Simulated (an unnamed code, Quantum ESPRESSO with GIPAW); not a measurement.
# Separating shift and quadrupolar coupling in 27Al MQMAS of a model substituted crystal

The structure was built from a prototype and need not be the compound's stable phase.

The model is Al3BH12O12, made from AlH3O3: 1 of 4 Al replaced by B at random, relaxed by DFT; shifts by GIPAW (PBE, against aqueous Al3+), field gradients by PAW. The triple-quantum MAS spectrum is simulated at 9.4 T (104.4 MHz, spin 5/2), sheared, with both axes in ppm so that δ_F1 = δ_iso − (10/17) δ_QIS and the centre of gravity δ_F2 = δ_iso + δ_QIS.

| ridge | atoms | δ_F1 (ppm) | δ_F2 (ppm) |
| --- | --- | --- | --- |
| 1 | 1 | 30.11 | -7.53 |
| 2 | 1 | 20.11 | 14.41 |
| 3 | 1 | 13.94 | -1.68 |

Q: What are the isotropic shift and the quadrupolar product behind each ridge?

δ_iso = (17 δ_F1 + 10 δ_F2) / 27 and δ_QIS = (17/27)(δ_F2 − δ_F1) = −6000 (P_Q/ν0)² ppm, with P_Q = |C_Q| (1 + η²/3)^½.

| ridge | δ_iso (ppm) | P_Q (MHz) | surroundings in the model | mean bond (Å) | bridge angle (°) |
| --- | --- | --- | --- | --- | --- |
| 1 | 16.2 | 6.56 | Al[6] | 1.948 | 139 |
| 2 | 18.0 | 2.55 | Al[6] | 1.942 | 135 |
| 3 | 8.2 | 4.23 | Al[6] | 1.928 | 145 |

The last columns come from the model and can't be read from the spectrum alone. This is a single arrangement with periodic repeats, not an average over the disorder. In tests on four oxide crystals this set-up gave field gradients 4 to 9 % above those of a second PAW code at oxygen, and 6 % below at Al in corundum. The k mesh (2×2×2, shifted) is coarse and was not converged for this cell. The reference line of 27Al has a scatter of 4.0 ppm.

Wall times in the study that this comes from, which may hold more runs than are used here (PBE, Al3BH12O12, 28 atoms), on shared hosts:

| program | run | k-mesh | cutoff | hardware | wall time |
| --- | --- | --- | --- | --- | --- |
| unnamed code | SCF and fields at the nuclei | 3×3×3 | 420 eV | 4 threads of Arm Neoverse V1 | 11 s |

Each time is that of one step. Some steps read the files of earlier runs, which need not all be listed here.

[Hosts, paths, dates, database ids (printed as entryN), source tags and the programs' standing remarks are cut or masked in the printed files.]

[Where a shifted k mesh is named, it is that of the shielding runs; field gradients and relaxations by the unnamed code can have run on the unshifted mesh.]

[This study's Quantum ESPRESSO runs used a patched development version (8.0dev).]
